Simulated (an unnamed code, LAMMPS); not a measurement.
# Which site? a vacancy of O in amorphous 67HfO2-33GeO2 (mol %) (72 atoms)

At which site of amorphous 67HfO2-33GeO2 (mol %) (72 atoms) does a vacancy of O cost least, and what about the site decides it?

Program: the unnamed code. Level of theory: Kohn-Sham DFT, PBE, PAW (set soft_2), plane waves. Results are calculated unless marked as measured.

### Step 1. Starting point

The cell holds 72 atoms: 16 Hf, 8 Ge and 48 O. Cell: a = 10.070 Å, b = 10.070 Å, c = 10.070 Å, α = 90.0°, β = 90.0°, γ = 90.0°. 72 atoms (16 Zr, 8 Ge, 48 O) placed at random at 4.59 g/cm³, melted at 5000 K for 10 ps at fixed volume with the Morse and Coulomb pair potential with partial charges (Pedone, Malavasi, Menziani, Cormack and Segre, J. Phys. Chem. B 110, 11780 (2006)). Quenched from 5000 K to 300 K at 20 K/ps and fixed volume, held 10 ps at zero pressure, then minimised at fixed cell. Then Zr was replaced by Hf and the cell scaled by 1.008 (the potential has no terms for the new elements, so the cell is a start for a DFT relaxation).

What the set-up can't give: The quench rate of 20 K/ps is many orders above laboratory rates, so the cell is likely richer in defects and strain than a real sample. The network of bonds at the start is that of the classical potential that made the cell, and needn't be the one that DFT or experiment would give. Only the Γ point is sampled, in a cell whose shortest periodic width is 10 Å. No spin–orbit coupling is included, so levels derived from the heavy atoms are approximate.

### Step 2. Single point at the start

The forces at the start show how far the geometry lies from a minimum of this functional.

Input file input.yaml:

```yaml
crystal:
  lattice:
    - [10.06961, 0.0, 0.0]
    - [0.0, 10.06961, 0.0]
    - [0.0, 0.0, 10.06961]
  atoms:
    - { symbol: Hf, position: [0.8167, 0.84336, 0.28076] }
    - { symbol: Hf, position: [0.52174, 0.6252, 0.70535] }
    - { symbol: Hf, position: [0.7654, 0.3747, 0.72522] }
    - { symbol: Hf, position: [0.31459, 0.93533, 0.86467] }
    - { symbol: Hf, position: [0.48196, 0.336, 0.8941] }
    - { symbol: Hf, position: [0.84666, 0.22849, 0.38225] }
    - { symbol: Hf, position: [0.51917, 0.68171, 0.30542] }
    - { symbol: Hf, position: [0.46761, 0.12654, 0.63791] }
    - { symbol: Hf, position: [0.7671, 0.65247, 0.94311] }
    - { symbol: Hf, position: [0.1706, 0.78367, 0.21699] }
    - { symbol: Hf, position: [0.00905, 0.1446, 0.70285] }
    - { symbol: Hf, position: [0.46854, 0.27316, 0.29206] }
    - { symbol: Hf, position: [0.05428, 0.5097, 0.37255] }
    - { symbol: Hf, position: [0.19824, 0.14713, 0.3543] }
    - { symbol: Hf, position: [0.98457, 0.91934, 0.94626] }
    - { symbol: Hf, position: [0.70146, 0.45446, 0.19685] }
    - { symbol: Ge, position: [0.74396, 0.88835, 0.67373] }
    - { symbol: Ge, position: [0.01346, 0.64568, 0.72432] }
    - { symbol: Ge, position: [0.20994, 0.41783, 0.10529] }
    - { symbol: Ge, position: [0.23768, 0.43564, 0.66003] }
    - { symbol: Ge, position: [0.79539, 0.60756, 0.48926] }
    - { symbol: Ge, position: [0.19538, 0.89204, 0.56281] }
    - { symbol: Ge, position: [0.47046, 0.93978, 0.17182] }
    - { symbol: Ge, position: [0.91848, 0.26071, 0.03148] }
    - { symbol: O, position: [0.07141, 0.33292, 0.05701] }
    - { symbol: O, position: [0.15465, 0.28843, 0.67945] }
    - { symbol: O, position: [0.4028, 0.4457, 0.71169] }
    - { symbol: O, position: [0.84315, 0.4532, 0.36896] }
    - { symbol: O, position: [0.32762, 0.42747, 0.98886] }
    - { symbol: O, position: [0.13536, 0.98943, 0.2401] }
    - { symbol: O, position: [0.62002, 0.63016, 0.10564] }
    - { symbol: O, position: [0.12406, 0.0248, 0.83009] }
    - { symbol: O, position: [0.96106, 0.58349, 0.54854] }
    - { symbol: O, position: [0.40599, 0.07603, 0.25219] }
    - { symbol: O, position: [0.04744, 0.29138, 0.36521] }
    - { symbol: O, position: [0.27459, 0.30761, 0.22773] }
    - { symbol: O, position: [0.49834, 0.69459, 0.51051] }
    - { symbol: O, position: [0.81981, 0.27764, 0.17679] }
    - { symbol: O, position: [0.87703, 0.53547, 0.77972] }
    - { symbol: O, position: [0.88673, 0.26444, 0.85647] }
    - { symbol: O, position: [0.14763, 0.54518, 0.75442] }
    - { symbol: O, position: [0.8529, 0.02487, 0.36328] }
    - { symbol: O, position: [0.09913, 0.78956, 0.65628] }
    - { symbol: O, position: [0.72438, 0.65938, 0.33836] }
    - { symbol: O, position: [0.84426, 0.81764, 0.07482] }
    - { symbol: O, position: [0.87012, 0.98492, 0.74756] }
    - { symbol: O, position: [0.68772, 0.52219, 0.59464] }
    - { symbol: O, position: [0.98723, 0.7158, 0.30337] }
    - { symbol: O, position: [0.22709, 0.81142, 0.41859] }
    - { symbol: O, position: [0.32911, 0.96597, 0.64703] }
    - { symbol: O, position: [0.6008, 0.25511, 0.73705] }
    - { symbol: O, position: [0.79651, 0.78221, 0.54523] }
    - { symbol: O, position: [0.21703, 0.4859, 0.49667] }
    - { symbol: O, position: [0.36751, 0.20628, 0.4731] }
    - { symbol: O, position: [0.17008, 0.55988, 0.20146] }
    - { symbol: O, position: [0.11224, 0.04746, 0.52925] }
    - { symbol: O, position: [0.56006, 0.31456, 0.09576] }
    - { symbol: O, position: [0.6255, 0.49459, 0.85564] }
    - { symbol: O, position: [0.16913, 0.841, 0.01201] }
    - { symbol: O, position: [0.46346, 0.95846, 0.00674] }
    - { symbol: O, position: [0.94301, 0.74525, 0.85235] }
    - { symbol: O, position: [0.60865, 0.88074, 0.25707] }
    - { symbol: O, position: [0.39216, 0.75158, 0.80282] }
    - { symbol: O, position: [0.51903, 0.47498, 0.30266] }
    - { symbol: O, position: [0.3791, 0.79181, 0.20266] }
    - { symbol: O, position: [0.9319, 0.08985, 0.03763] }
    - { symbol: O, position: [0.84568, 0.50135, 0.05865] }
    - { symbol: O, position: [0.64226, 0.24362, 0.39134] }
    - { symbol: O, position: [0.61856, 0.9898, 0.62636] }
    - { symbol: O, position: [0.87003, 0.25342, 0.589] }
    - { symbol: O, position: [0.38821, 0.15349, 0.8323] }
    - { symbol: O, position: [0.67885, 0.76018, 0.78006] }
kpoints:
  mp_grid: { grid: [1, 1, 1] }
hamiltonian:
  xc: pbe
scf:
  occupations: { method: gaussian, width: 0.025 }
output:
  forces: true
```

The run is started by

```console
dft run input.yaml --threads 4 --pin off --max-ram 8192MiB --backend cpu --events-out ev --progress --plain --runs-dir out
```

Numbers of over 12 decimals in the logs are rounded to 6 here.

Output:

```text
Engine: dft, aarch64-unknown-linux-gnu
Pseudopotentials: kind: paw
Pseudopotential: Hf, paw, valence charge 26, recommended cutoff 420 eV (normal), Hf.paw
Pseudopotential: Ge, paw, valence charge 14, recommended cutoff 420 eV (normal), Ge.paw
Pseudopotential: O, paw, valence charge 6, recommended cutoff 420 eV (normal), O.paw
[... 5 lines on functional and potentials left out ...]
Crystal: 72 atoms, lattice volume = 1021.029 Å³
Basis set: ecut = 420 eV, 20005 PW (Γ), exchange–correlation on 144×144×144 points (8 copies of the dense FFT grid, shifted against one another)
Bands: 480, of which v1, the nominal top of the filled ones, is band 408 counted from 1 (407 counted from 0)
Symmetry: 1 space group operations
Space group: P1 (ITA 1), of the structure as read, at distance tolerance 1.0e-4 Å
k-points: 1
[... 7 lines on functional and potentials left out ...]
Initial density: superposition of atomic densities (neutral atoms: chi_scale 0, normalization atom), corrected by the library's trained network
Initial wavefunctions: pseudopotential atomic-orbital guess
Functional: x = pbe(κ = 0.804, μ = 0.219515), c = pbe(β = 0.066725)
SCF iter   1: F=—  HF=-313208.762513 eV  |F-HF|=—  |Δ(HF+E_count)|=         —  Δρ=3.71e-3  dr2=1.39e-1  ethr=1.77e-3  ⟨swp⟩=6.0  Hψ=1630  notcnv=0  defer=51
preconditioner: auto → Resta (q_TF=auto, 2.628 Å⁻¹)  ε∞=4.3  [insulator: Δε(μ)=3.090 eV  Ē_g=17.850 eV  σ=0.025 eV  W_gap=1.00  n_scr=304 (ndim 8)  ℏωp=32.5 eV  f_vac=0.183  D(μ)=0.00/eV (n_scr^D=0)  ε∞_Penn≈4.3]
SCF iter   2: F=—  HF=-313208.762384 eV  |F-HF|=—  |Δ(HF+E_count)|=   1.29e-4  Δρ=1.91e-3  dr2=2.62e-2  ethr=1.70e-5  ⟨swp⟩=2.0  Hψ=860  notcnv=0  defer=68
SCF iter   3: F=—  HF=-313208.763578 eV  |F-HF|=—  |Δ(HF+E_count)|=   1.19e-3  Δρ=8.26e-4  dr2=8.14e-3  ethr=3.21e-6  ⟨swp⟩=2.0  Hψ=695  notcnv=0  defer=61
automatic band count: iteration 3 solves 473 bands in place of 480: the levels show a gap, and the empty bands left out lie too high to hold charge; the band table lists the bands solved (type scf.n_extra_bands for more)
SCF iter   4: F=—  HF=-313208.764361 eV  |F-HF|=—  |Δ(HF+E_count)|=   7.84e-4  Δρ=2.37e-4  dr2=6.83e-4  ethr=9.98e-7  ⟨swp⟩=2.0  Hψ=818  notcnv=0  defer=61
SCF iter   5: F=—  HF=-313208.764577 eV  |F-HF|=—  |Δ(HF+E_count)|=   2.16e-4  Δρ=1.66e-4  dr2=2.79e-4  ethr=8.36e-8  ⟨swp⟩=2.0  Hψ=820  notcnv=0  defer=61
SCF iter   6: F=—  HF=-313208.764598 eV  |F-HF|=—  |Δ(HF+E_count)|=   2.07e-5  Δρ=4.69e-5  dr2=2.66e-5  ethr=3.42e-8  ⟨swp⟩=2.0  Hψ=818  notcnv=0  defer=61
SCF iter   7: F=—  HF=-313208.766273 eV  |F-HF|=—  |Δ(HF+E_count)|=   1.68e-3  Δρ=3.28e-5  dr2=1.20e-5  ethr=3.26e-9  ⟨swp⟩=2.0  Hψ=881  notcnv=0  defer=61
SCF iter   8: F=—  HF=-313208.766276 eV  |F-HF|=—  |Δ(HF+E_count)|=   2.92e-6  Δρ=1.25e-5  dr2=1.97e-6  ethr=1.47e-9  ⟨swp⟩=2.0  Hψ=818  notcnv=0  defer=61
SCF iter   9: F=—  HF=-313208.766277 eV  |F-HF|=—  |Δ(HF+E_count)|=   1.16e-6  Δρ=5.92e-6  dr2=3.93e-7  ethr=2.41e-10  ⟨swp⟩=2.0  Hψ=677  notcnv=0  defer=61
SCF iter  10: F=—  HF=-313208.766277 eV  |F-HF|=—  |Δ(HF+E_count)|=   9.59e-8  Δρ=2.90e-6  dr2=1.01e-7  ethr=1.23e-11  ⟨swp⟩=4.0  Hψ=1557  notcnv=0
SCF iter  11: F=-313208.766277 eV  HF=-313208.766277 eV  |F-HF|=7.33e-9  |Δ(HF+E_count)|=   4.84e-8  Δρ=1.31e-6  dr2=2.39e-8  ethr=1.23e-11  ⟨swp⟩=4.0  Hψ=1403  notcnv=0
SCF 1 converged in 11 iterations: F = -313208.766277 eV  dr2 = 2.39e-8
  greatest PAW one-centre occupation: 0.999 electrons in one spin orbital (limit 2), on the Ge atom at site 17 (counted from 0), in its partial waves of l = 2
SCF converged after 11 iterations
Free energy (F): -313208.766277 eV
Harris-Foulkes:  -313208.766277 eV  (|F-HF|=7.33e-9)
Internal energy: -313208.766277 eV  (E = F + TS)
E sigma→0 (E₀):  -313208.766277 eV
Fermi energy:    10.220336 eV
--- Per-component energies (eV) ---
  E_band       = -4697.004461
  E_kinetic    = 15951.976127
  E_local      = -153588.696573  (includes V_loc(G=0)·N_el)
  E_nonlocal   = -14180.480736
  E_hartree    = 68914.591275
  E_xc         = -8900.655057
  E_vxc        = -9236.005426  (∫ρ·V_xc dr)
  E_paw        = -134621.106232  (= ΣΔE_a)
  E_vpaw       = 18526.902845  (= ΣTr[D̂ρ^β])
  E_aug_tail   = 0.120791  (compensation charges beyond the density's cutoff)
  E_ewald      = -86784.515872
  E_smearing   = -0.000000  (= −TS)
  E_closure    = 0.000000  (closes the sum)
  Σ components = -313208.766277   (vs F -313208.766277, Δ=0.00e0)
--- Forces (eV/Å), atoms counted from 1 ---
  atom   1  Hf     1.01920782     1.16896140    -0.42951073
  atom   2  Hf    -1.42229730     2.30994047    -1.00051004
  atom   3  Hf     0.71087784     0.45372732    -0.13979730
  atom   4  Hf     0.70968946    -1.45733390     0.60233646
  atom   5  Hf    -0.52952923    -0.08516801     1.55022674
  atom   6  Hf    -1.08496228    -1.91673421    -0.31148730
  atom   7  Hf    -0.07510705    -1.04533800     1.62972406
  atom   8  Hf     0.69241103    -0.62220404     0.46338537
  atom   9  Hf     0.70824084    -1.35163189     1.56966919
  atom  10  Hf    -0.50609985     2.75561577     1.18644915
  atom  11  Hf     1.56677469     0.68439286    -0.16741567
  atom  12  Hf     1.95754457     0.25464382    -0.07251179
  atom  13  Hf     0.66479254    -0.70395840     1.53337263
  atom  14  Hf    -1.44286902    -1.36121283    -0.81992130
[...]
atom  71  O      0.63987978    -0.26269032    -0.93386698
  atom  72  O     -0.66040627    -0.62612358     0.58741887
  max |Σ_I F_I| component: 7.86e-5 eV/Å
```

The job ended after 17 s (4 threads of Arm Neoverse V2, shared host; peak memory 1.6 GiB).

Reading the cycles: dr2 is the Hartree energy of the density residual (eV), the measure of convergence; HF is the Harris–Foulkes estimate of the energy, which meets the free energy F at convergence.

The r.m.s. force at the start is 0.86 eV/Å.

### Step 3. Relaxation

With the cell held, the atoms are moved downhill towards a nearby minimum.

Input file input.yaml:

```yaml
crystal:
  lattice:
    - [10.06961, 0.0, 0.0]
    - [0.0, 10.06961, 0.0]
    - [0.0, 0.0, 10.06961]
  atoms:
    [... the 72 atom lines of step 2 ...]
kpoints:
  mp_grid: { grid: [1, 1, 1] }
hamiltonian:
  xc: pbe
scf:
  occupations: { method: gaussian, width: 0.025 }
output:
  forces: true
relax:
  f_tol: 0.05
  max_steps: 120
```

Output:

```text
[...]
Crystal: 72 atoms, lattice volume = 1021.029 Å³
Basis set: ecut = 420 eV, 20005 PW (Γ), exchange–correlation on 144×144×144 points (8 copies of the dense FFT grid, shifted against one another)
Bands: 490, of which v1, the nominal top of the filled ones, is band 408 counted from 1 (407 counted from 0)
Symmetry: 1 space group operations
[...]
k-points: 1
[...]
SCF iter   1: F=—  HF=-313208.759700 eV  |F-HF|=—  |Δ(HF+E_count)|=         —  Δρ=3.72e-3  dr2=1.39e-1  ethr=1.77e-3  ⟨swp⟩=6.0  Hψ=1654  notcnv=0  defer=61
[...]
SCF iter   5: F=—  HF=-313208.766238 eV  |F-HF|=—  |Δ(HF+E_count)|=   2.19e-4  Δρ=1.65e-4  dr2=2.71e-4  ethr=8.24e-8  ⟨swp⟩=2.0  Hψ=820  notcnv=0  defer=78
SCF iter   6: F=-313208.766267 eV  HF=-313208.766255 eV  |F-HF|=1.25e-5  |Δ(HF+E_count)|=   1.71e-5  Δρ=4.66e-5  dr2=2.62e-5  ethr=7.66e-9  ⟨swp⟩=2.0  Hψ=1720  notcnv=0
SCF 1 converged in 6 iterations: F = -313208.766267 eV  dr2 = 2.62e-5
[...]
relax step   1: F+E_penalty+E_count = -313208.76626711 eV  Δ(F+E_penalty+E_count) = +0.000e0 eV  max|allowed force component| = 2.756e0 eV/Å  Δτ_max = 0.0000 Å  (6 SCF iters, dr2 threshold 6.25e-5 eV, accepted)
[...]
relax step   2: F+E_penalty+E_count = -313211.39048007 eV  Δ(F+E_penalty+E_count) = -2.624e0 eV  max|allowed force component| = 1.011e0 eV/Å  Δτ_max = 0.1926 Å  (8 SCF iters, dr2 threshold 1.00e-4 eV, accepted)
[...]
relax step   3: F+E_penalty+E_count = -313212.09318339 eV  Δ(F+E_penalty+E_count) = -7.027e-1 eV  max|allowed force component| = 5.962e-1 eV/Å  Δτ_max = 0.0907 Å  (7 SCF iters, dr2 threshold 6.39e-5 eV, accepted)
relax step   4: F+E_penalty+E_count = -313212.63308148 eV  Δ(F+E_penalty+E_count) = -5.399e-1 eV  max|allowed force component| = 3.576e-1 eV/Å  Δτ_max = 0.2000 Å  (8 SCF iters, dr2 threshold 4.78e-5 eV, accepted)
relax step   5: F+E_penalty+E_count = -313212.83582778 eV  Δ(F+E_penalty+E_count) = -2.027e-1 eV  max|allowed force component| = 4.875e-1 eV/Å  Δτ_max = 0.2000 Å  (8 SCF iters, dr2 threshold 4.45e-5 eV, accepted)
relax step   6: F+E_penalty+E_count = -313212.90887597 eV  Δ(F+E_penalty+E_count) = -7.305e-2 eV  max|allowed force component| = 3.225e-1 eV/Å  Δτ_max = 0.0550 Å  (6 SCF iters, dr2 threshold 8.55e-5 eV, accepted)
relax step   7: F+E_penalty+E_count = -313213.03681269 eV  Δ(F+E_penalty+E_count) = -1.279e-1 eV  max|allowed force component| = 4.301e-1 eV/Å  Δτ_max = 0.2000 Å  (7 SCF iters, dr2 threshold 4.55e-5 eV, accepted)
relax step   8: F+E_penalty+E_count = -313213.06953803 eV  Δ(F+E_penalty+E_count) = -3.273e-2 eV  max|allowed force component| = 2.495e-1 eV/Å  Δτ_max = 0.0415 Å  (5 SCF iters, dr2 threshold 8.10e-5 eV, accepted)
relax step   9: F+E_penalty+E_count = -313213.12295442 eV  Δ(F+E_penalty+E_count) = -5.342e-2 eV  max|allowed force component| = 2.209e-1 eV/Å  Δτ_max = 0.2000 Å  (7 SCF iters, dr2 threshold 2.09e-5 eV, accepted)
relax step  10: F+E_penalty+E_count = -313213.17843246 eV  Δ(F+E_penalty+E_count) = -5.548e-2 eV  max|allowed force component| = 1.897e-1 eV/Å  Δτ_max = 0.2000 Å  (7 SCF iters, dr2 threshold 1.64e-5 eV, accepted)
relax step  11: F+E_penalty+E_count = -313213.19768780 eV  Δ(F+E_penalty+E_count) = -1.926e-2 eV  max|allowed force component| = 1.399e-1 eV/Å  Δτ_max = 0.0889 Å  (6 SCF iters, dr2 threshold 2.66e-5 eV, accepted)
relax step  12: F+E_penalty+E_count = -313213.21759198 eV  Δ(F+E_penalty+E_count) = -1.990e-2 eV  max|allowed force component| = 1.024e-1 eV/Å  Δτ_max = 0.0858 Å  (7 SCF iters, dr2 threshold 1.07e-5 eV, accepted)
relax step  13: F+E_penalty+E_count = -313213.22824079 eV  Δ(F+E_penalty+E_count) = -1.065e-2 eV  max|allowed force component| = 6.203e-2 eV/Å  Δτ_max = 0.0566 Å  (7 SCF iters, dr2 threshold 5.61e-6 eV, accepted)
[...]
relax step  14: F+E_penalty+E_count = -313213.22995753 eV  Δ(F+E_penalty+E_count) = -1.717e-3 eV  max|allowed force component| = 2.322e-2 eV/Å  Δτ_max = 0.0136 Å  (7 SCF iters, accepted)
SCF converged after 7 iterations
Free energy (F): -313213.229958 eV
[...]
Internal energy: -313213.229958 eV  (E = F + TS)
E sigma→0 (E₀):  -313213.229958 eV
Fermi energy:    10.004693 eV
[...]
Σ components = -313213.229958   (vs F -313213.229958, Δ=0.00e0)
--- Forces (eV/Å), atoms counted from 1 ---
  atom   1  Hf    -0.01023325     0.00139597     0.00157411
  atom   2  Hf    -0.00430705     0.00581913    -0.00766777
  atom   3  Hf    -0.00842904     0.00288549     0.00823748
  atom   4  Hf     0.01225267    -0.00845212     0.01748653
[...]
atom  72  O      0.00047910     0.00752502    -0.00246616
  max |Σ_I F_I| component: 1.52e-4 eV/Å
--- Relaxed structure (14 steps of the walk, 14 accepted, 0 SCFs on fresh bases) ---
  F+E_penalty+E_count = -313213.22995753 eV   max|allowed force component| = 2.322e-2 eV/Å
  atoms:
    - { symbol: Hf, position: [0.791720, 0.834088, 0.231963] }
    - { symbol: Hf, position: [0.506933, 0.629726, 0.714217] }
    - { symbol: Hf, position: [0.771599, 0.367599, 0.699562] }
    - { symbol: Hf, position: [0.281459, 0.893318, 0.867525] }
[...]
- { symbol: O, position: [0.662416, 0.757715, 0.792691] }
```

It took 2.6 min on 4 threads; peak memory 1.6 GiB.

The relaxation converged after 14 steps, 4.46 eV below its start, with a largest force component of 0.023 eV/Å.

[end of part 1 of 3]

[Logs are printed without paths, hosts, clocks, repeated set-up lines and the standing remarks that a program may print on its own settings, such as how far it seeks lower states.]

[Hosts, paths, dates, database ids (printed as entryN), source tags and the programs' standing remarks are cut or masked in the printed files.]
